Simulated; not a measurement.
Some values are withheld and marked by numbers in brackets.

### The (100) face of wurtzite AlN (20-atom slab): surface electronic structure

The cell holds 20 atoms: 10 Al and 10 N. Cell: a = 3.113 Å, b = 4.981 Å, c = 24.682 Å, α = 90.0°, β = 90.0°, γ = 90.0°. It derives from AlN. How the cell was made: stoichiometric; both faces alike; atoms in the cell: 20.; then relaxed. Regions: L1, 2 atoms (1 Al and 1 N); L2, 2 atoms (1 Al and 1 N); L3, 2 atoms (1 N and 1 Al); mid, 4 atoms (2 Al and 2 N); rest, 10 atoms (5 Al and 5 N). Vacuum lies along c.

- method: DFT, PBEsol, plane-wave PAW, scalar-relativistic; PAW set soft_1
- program: unnamed code
- settings of one run: cutoff 420 eV, 8×6×1 k-mesh, Fermi-Dirac occupations, smearing width 0.02 eV, photon energies (21.2, 100, 150, 1486.7, 9251.7) eV, gaussian fwhm 0.35 eV, lorentzian fwhm at zero 0.2 eV, lorentzian slope 0.08 eV per eV, sample temperature 300 K, light unpolarised, analyser angle 90 deg from the beam (unpolarised) or the polarisation (linear), emission gaussian fwhm 0.3 eV, emission angle 75 deg from the normal, DOS method Gaussian, spectral half width 0.15 eV, supercell matrix ([1, 0, 0], [0, 1, 0], [0, 0, 1]), primitive lattice ([3.113, 0.0, 0.0], [0.0, 4.981, 0.0], [0.0, 0.0, 24.682394]) Å, paw, PAW set soft 1
- cost: 2 runs, 3.7 min in all on 4 threads of AMD EPYC 7571, shared host (the runs of this entry)
- notes: The program’s warnings: xc potential rough in thin density. The affinity uses the Kohn–Sham gap, which is too small, so the true affinity is lower and the true ionisation potential usually higher.
- ionisation potential: 5.71 eV
- electron affinity (Kohn–Sham): [1]

**Question.** What are the withheld values?

[1] electron affinity (Kohn–Sham) (AlN): 2.96 eV. The valence top of the (100) face of wurtzite AlN (20-atom slab) lies 5.71 eV below the vacuum and the lowest empty level 2.96 eV.

[Hosts, paths, dates, database ids (printed as entryN), source tags and the programs' standing remarks are cut or masked in the printed files.]

[Maps of the electrostatic potential energy from the program leave out the sawtooth potential of an applied field or a dipole correction, so their vacuum need not be flat; work functions include it.]
